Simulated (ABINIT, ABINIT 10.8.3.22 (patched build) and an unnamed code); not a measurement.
## Do two plane-wave codes agree on LiF (P6_3mc)?

Wanted: a cross-check of GW on LiF (P6_3mc) between programs and kinds of potentials.

Calculated with ABINIT 10.8.3.22 (patched build) and the unnamed code; LDA and many-body steps on it, plane waves.

This is a report of a sequence of runs, with most program output left out.

## 1. The structure

The structure is hexagonal, space group P6_3mc (No. 186). Conventional cell: a = 3.061 Å, b = 3.061 Å, c = 4.807 Å, α = 90.00°, β = 90.00°, γ = 120.00°. Li has 4 F at 1.85 to 1.86 Å nearest. Nearest to F lie 4 Li at 1.85 to 1.86 Å. Farther neighbours and most contacts between anions are not listed.

Coordinates:

```cif
data_structure
_symmetry_space_group_name_H-M 'P6_3mc'
_symmetry_Int_Tables_number 186
_cell_length_a 3.0609
_cell_length_b 3.0609
_cell_length_c 4.8073
_cell_angle_alpha 90.000
_cell_angle_beta 90.000
_cell_angle_gamma 120.000
_cell_volume 39.01
loop_
_atom_site_label
_atom_site_type_symbol
_atom_site_symmetry_multiplicity
_atom_site_Wyckoff_symbol
_atom_site_fract_x
_atom_site_fract_y
_atom_site_fract_z
_atom_site_occupancy
Li1 Li 2 b 0.33333 0.66667 0.38115 1
F1 F 2 b 0.33333 0.66667 0.99384 1
```

The cell and positions are those that the Materials Project relaxed with its own functionals (PBE, PBE+U or r2SCAN), kept fixed. This is not the form that LiF usually takes at ambient conditions.

## 2. Empty states on the mesh, 3×3×2 mesh, 79 bands

This step: ABINIT 10.8.3.22 (patched build); DFT, LDA, plane waves, norm-conserving pseudopotentials.

The sums over transitions need many empty states on a uniform mesh; this step solves for them.

run.abi reads:

```
acell 3*1.0 Angstrom
rprim 
  3.060939817494 -0.000000000024 0.000000000000
  -1.530469908727 2.650851641417 0.000000000000
  0.000000000000 0.000000000000 4.807324570000
ntypat 2
znucl 3 9
natom 4
typat 1 1 2 2
xred 
  0.333333333333 0.666666666667 0.381154260000
  0.666666666667 0.333333333333 0.881154260000
  0.333333333333 0.666666666667 0.993843740000
  0.666666666667 0.333333333333 0.493843740000
pp_dirpath "pseudos"
pseudos "Li.upf, F.upf"
ecut 36
ngkpt 3 3 2
nshiftk 1
shiftk 0 0 0
kptopt 1
chksymbreak 0
iscf -2
irdden 1
istwfk *1
nband 79
nbdbuf 6
tolwfr 1e-09
nstep 60
prtvol 0
indata_prefix "in"
outdata_prefix "out"
tmpdata_prefix "tmp"
```

On the command line:

```console
> abinit run.abi > log
```

Numbers from this step:

```yaml
gap: 7.629 eV
k_of_the_valence_top: 0, 0, 0
k_of_the_conduction_bottom: 0, 0, 0
least_direct_gap: 7.629 eV
k_points_computed: 6
lowest_point_of_the_top_converged_band_above_the_valence_top: 76.2283 eV
```

On this mesh the gap is 7.629 eV.

The density comes from a self-consistent run that is not shown.

## 3. Screening, 3×3×2 mesh, 35 bands, screening to 114.3 eV

The RPA dielectric matrix is built and inverted for each q.

This step: RPA screening on LDA, plane waves, norm-conserving pseudopotentials.

Changes to run.abi since step 2:

```diff
@@ -22,10 +22,11 @@
 chksymbreak 0
-iscf -2
-irdden 1
 istwfk *1
-nband 79
-nbdbuf 6
-tolwfr 1e-09
-nstep 60
-prtvol 0
+occopt 1
+irdwfk 1
+optdriver 3
+nband 35
+ecuteps 4.2
+inclvkb 2
+awtr 1
+symchi 1
 indata_prefix "in"
```

On the command line:

```console
> abinit run.abi > log
```

Numbers from this step:

| Quantity | Value |
| --- | --- |
| ε∞ with local fields, on this mesh, along the program's q direction | 1.858 |
| the same without local fields | 1.937 |
| plasma frequency | 26.59 eV |
| plane waves in the screening matrix | 111 |

Local fields lower ε∞ by 4 %. On a Γ-centred mesh this coarse the value itself is usually too large, while a short band sum pulls it down.

## 4. ABINIT, norm-conserving, Godby-Needs plasmon pole

The self-energy is evaluated for the states that the input lists, and the levels follow from it, in one-shot runs by the linearised quasiparticle equation.

This step: G0W0 on LDA, plane waves, norm-conserving pseudopotentials.

Changes to run.abi since step 3:

```diff
@@ -25,8 +25,15 @@
 irdwfk 1
-optdriver 3
+optdriver 4
 nband 35
+gwcalctyp 0
+ecutsigx 36
+symsigma 1
+nkptgw 1
+kptgw 
+  0.0000000000 0.0000000000 0.0000000000
+bdgw 
+  8 12
 ecuteps 4.2
-inclvkb 2
-awtr 1
-symchi 1
+irdscr 1
+ppmodel 1
 indata_prefix "in"
```

On the command line:

```console
> abinit run.abi > log
```

Numbers from this step:

```yaml
g0w0_gap_on_the_points_computed: 12.23 eV
starting_gap_on_the_mesh: 7.629 eV
k_of_the_valence_top: 0, 0, 0
k_of_the_conduction_bottom: 0, 0, 0
z_at_the_valence_top: 0.826
z_at_the_conduction_bottom: 0.9
least_direct_g0w0_gap_on_the_computed_points: 12.23 eV
```

The gap on the mesh goes from 7.63 eV to 12.23 eV, a correction of +4.60 eV.

## 5. Screening, 3×3×2 mesh, 35 bands, screening to 114.3 eV

This step: RPA screening on LDA, plane waves, norm-conserving pseudopotentials.

Changes to run.abi since step 4:

```diff
@@ -25,15 +25,14 @@
 irdwfk 1
-optdriver 4
+optdriver 3
 nband 35
-gwcalctyp 0
-ecutsigx 36
-symsigma 1
-nkptgw 1
-kptgw 
-  0.0000000000 0.0000000000 0.0000000000
-bdgw 
-  8 12
 ecuteps 4.2
-irdscr 1
-ppmodel 1
+inclvkb 2
+awtr 1
+symchi 1
+gwcalctyp 2
+nfreqre 16
+freqremax 40 eV
+nfreqim 8
+spmeth 1
+nomegasf 120
 indata_prefix "in"
```

On the command line:

```console
> abinit run.abi > log
```

This step gave:

```
ε∞ with local fields, on this mesh, along the program's q direction : 1.858
the same without local fields                                       : 1.938
plasma frequency                                                    : 26.59 eV
plane waves in the screening matrix                                 : 111
```

## 6. ABINIT, norm-conserving, contour deformation

This step: G0W0 on LDA, plane waves, norm-conserving pseudopotentials.

Changes to run.abi since step 5:

```diff
@@ -25,14 +25,14 @@
 irdwfk 1
-optdriver 3
+optdriver 4
 nband 35
+gwcalctyp 2
+ecutsigx 36
+symsigma 1
+nkptgw 1
+kptgw 
+  0.0000000000 0.0000000000 0.0000000000
+bdgw 
+  8 12
 ecuteps 4.2
-inclvkb 2
-awtr 1
-symchi 1
-gwcalctyp 2
-nfreqre 16
-freqremax 40 eV
-nfreqim 8
-spmeth 1
-nomegasf 120
+irdscr 1
 indata_prefix "in"
```

On the command line:

```console
> abinit run.abi > log
```

This step gave:

```yaml
g0w0_gap_on_the_points_computed: 12.21 eV
starting_gap_on_the_mesh: 7.629 eV
k_of_the_valence_top: 0, 0, 0
k_of_the_conduction_bottom: 0, 0, 0
z_at_the_valence_top: 0.815
z_at_the_conduction_bottom: 0.896
least_direct_g0w0_gap_on_the_computed_points: 12.21 eV
```

Against G0W0 in ABINIT (3×3×2 mesh, 35 bands, screening to 114.3 eV, Godby-Needs plasmon pole), the gap moves by −0.015 eV.

## 7. The unnamed code, norm-conserving, Godby-Needs plasmon pole

This step: unnamed code; G0W0 on LDA, plane waves, norm-conserving pseudopotentials.

Now the one-shot GW correction: screening in the RPA, then the self-energy of the levels asked for.

input.yaml reads:

```yaml
crystal:
  lattice:
    - [3.0609398175, 0.0, 0.0]
    - [-1.5304699087, 2.6508516414, 0.0]
    - [0.0, 0.0, 4.80732457]
  atoms:
    - { symbol: Li, position: [0.3333333333, 0.6666666667, 0.38115426] }
    - { symbol: Li, position: [0.6666666667, 0.3333333333, 0.88115426] }
    - { symbol: F, position: [0.3333333333, 0.6666666667, 0.99384374] }
    - { symbol: F, position: [0.6666666667, 0.3333333333, 0.49384374] }
kpoints:
  mp_grid: { grid: [3, 3, 2] }
hamiltonian:
  xc: lda
  pseudopotentials: { kind: nc, accuracy: standard }
scf:
  occupations: { method: fixed }
gw:
  n_empty_bands: 25
  ecut_chi: 114.29
  qp_bands: [v2, c2]
  qp_kpoints: [[0.0, 0.0, 0.0]]
  screening: { model: godby_needs }
  pair_densities: pseudo
  plasmon_pole_fit_frequency: 26.5889
basis:
  ecutwfc: 979.61
```

On the command line:

```console
> dft run input.yaml --threads 1 --pin off --max-ram 1382MiB --backend cpu --events-out ev --progress --plain --runs-dir out
```

The job ended after 3.3 s (1 thread; peak memory 0.28 GiB).

This step gave:

| Quantity | Value |
| --- | --- |
| G0W0 gap on the points computed | 12.36 eV |
| starting gap on the mesh | 7.626 eV |
| Z at the valence top | 0.8240 |
| Z at the conduction bottom | 0.8967 |
| k of the valence top | 0, 0, 0 |
| k of the conduction bottom | 0, 0, 0 |
| gap by the linearised equation | 12.42 eV |

Against G0W0 in ABINIT (3×3×2 mesh, 35 bands, screening to 114.3 eV, Godby-Needs plasmon pole), the gap moves by +0.136 eV.

## 8. The unnamed code, PAW, contour deformation

This step: G0W0 on LDA, plane waves, PAW.

Changes to input.yaml since step 7:

```diff
@@ -14,3 +14,2 @@
   xc: lda
-  pseudopotentials: { kind: nc, accuracy: standard }
 scf:
@@ -22,6 +21,2 @@
   qp_kpoints: [[0.0, 0.0, 0.0]]
-  screening: { model: godby_needs }
-  pair_densities: pseudo
-  plasmon_pole_fit_frequency: 26.5889
-basis:
-  ecutwfc: 979.61
+  screening: { model: contour_deformation }
```

The job ended after 1.7 s (1 thread; peak memory 0.29 GiB).

This step gave:

```yaml
g0w0_gap_on_the_points_computed: 11.98 eV
starting_gap_on_the_mesh: 7.602 eV
z_at_the_valence_top: 0.8086
z_at_the_conduction_bottom: 0.8898
k_of_the_valence_top: 0, 0, 0
k_of_the_conduction_bottom: 0, 0, 0
gap_by_the_linearised_equation: 12.05 eV
```

Against G0W0 in ABINIT (3×3×2 mesh, 35 bands, screening to 114.3 eV, contour deformation), the gap moves by −0.232 eV.

## 9. The unnamed code, norm-conserving, contour deformation

This step: G0W0 on LDA, plane waves, norm-conserving pseudopotentials.

Changes to input.yaml since step 8:

```diff
@@ -14,2 +14,3 @@
   xc: lda
+  pseudopotentials: { kind: nc, accuracy: standard }
 scf:
@@ -22 +23,4 @@
   screening: { model: contour_deformation }
+  pair_densities: pseudo
+basis:
+  ecutwfc: 979.61
```

The job ended after 3.2 s (1 thread; peak memory 0.28 GiB).

Numbers from this step:

```yaml
g0w0_gap_on_the_points_computed: 12.30 eV
starting_gap_on_the_mesh: 7.626 eV
k_of_the_valence_top: 0, 0, 0
k_of_the_conduction_bottom: 0, 0, 0
gap_by_the_linearised_equation: 12.39 eV
```

Against G0W0 in ABINIT (3×3×2 mesh, 35 bands, screening to 114.3 eV, contour deformation), the gap moves by +0.088 eV.

## 10. The runs together

Times are wall times on the hardware named with each run, good to a factor of about two.

| run | mesh | bands | screening cutoff (eV) | DFT gap (eV) | gap on the mesh (eV) | direct (eV) | ε∞ used | time |
| --- | --- | --- | --- | --- | --- | --- | --- | --- |
| ABINIT, norm-conserving, Godby-Needs plasmon pole | 3×3×2 | 35 | 114.3 | 7.629 | 12.225 | 12.225 | 1.86 | - |
| ABINIT, norm-conserving, contour deformation | 3×3×2 | 35 | 114.3 | 7.629 | 12.210 | 12.210 | 1.86 | - |
| unnamed code, norm-conserving, Godby-Needs plasmon pole | 3×3×2 | 35 | 114.29 | 7.626 | 12.361 | - | 1.86 | 3.3 s |
| unnamed code, PAW, contour deformation | 3×3×2 | 35 | 114.29 | 7.602 | 11.978 | - | 1.86 | 1.7 s |
| unnamed code, norm-conserving, contour deformation | 3×3×2 | 35 | 114.29 | 7.626 | 12.298 | - | 1.86 | 3.2 s |

## 11. Results

```json
{
 "ABINIT, norm-conserving, Godby-Needs plasmon pole": "12.225 eV",
 "ABINIT, norm-conserving, contour deformation": "12.210 eV",
 "unnamed code, norm-conserving, Godby-Needs plasmon pole": "12.361 eV",
 "unnamed code, PAW, contour deformation": "11.978 eV",
 "unnamed code, norm-conserving, contour deformation": "12.298 eV",
 "known limits": "not at the basis limit; coarse k mesh"
}
```

unnamed code, norm-conserving, Godby-Needs plasmon pole lies +0.136 eV from ABINIT, norm-conserving, Godby-Needs plasmon pole; the starts differ by −0.002 eV and the shifts by +0.138 eV. The unnamed code solves the quasiparticle equation for its root while ABINIT linearises it; linearised, the unnamed code gives 12.419 eV, +0.194 eV from ABINIT. The unnamed code, PAW, contour deformation lies −0.232 eV from ABINIT, norm-conserving, contour deformation; the starts differ by −0.027 eV and the shifts by −0.205 eV. The unnamed code solves the quasiparticle equation for its root while ABINIT linearises it; linearised, the unnamed code gives 12.052 eV, −0.158 eV from ABINIT. The unnamed code, norm-conserving, contour deformation lies +0.088 eV from ABINIT, norm-conserving, contour deformation; the starts differ by −0.002 eV and the shifts by +0.090 eV. The unnamed code solves the quasiparticle equation for its root while ABINIT linearises it; linearised, the unnamed code gives 12.386 eV, +0.176 eV from ABINIT. Rows with PAW differ in potentials and in the treatment of core-valence exchange; only pairs with norm-conserving files and the same frequency model test the programs themselves. The unnamed code builds its density on the GW mesh itself and its time holds the whole chain; ABINIT read a density from a denser mesh. Bands and cutoff are finite, so the gap is not at the basis limit. The miss can reach some tenths of an eV and take either sign; the mesh is an error of its own. In the G0W0 runs levels were corrected at 1 k point alone, so a gap called «on the mesh» is the least over those, and an edge elsewhere would be missed. The 3×3×2 mesh is coarse for this cell (its supercell is 9 Å along the shortest edge). The RPA ε∞ on it, from the LDA start, is 1.86; such meshes misread the long-range screening, most where the gap is narrow.

[Paths, hosts, dates, memory and timing lines, banners, echoed tables and standing remarks are left out of the program output.]

[Logs are printed without paths, hosts, clocks, repeated set-up lines and the standing remarks that a program may print on its own settings, such as how far it seeks lower states.]

[Runs of the session that timed out or met a known fault of the program may be left out.]

[Hosts, paths, dates, database ids (printed as entryN), source tags and the programs' standing remarks are cut or masked in the printed files.]

[G0W0 gaps are taken among the corrected bands and points alone; a level outside them can change the order at an edge.]

[Where the unnamed code stands beside ABINIT at settings called matched, ABINIT's density can come from a denser mesh and the files from another edition; pairs whose starting gaps differed by over 0.03 eV were left out, so agreement reads better than it is.]
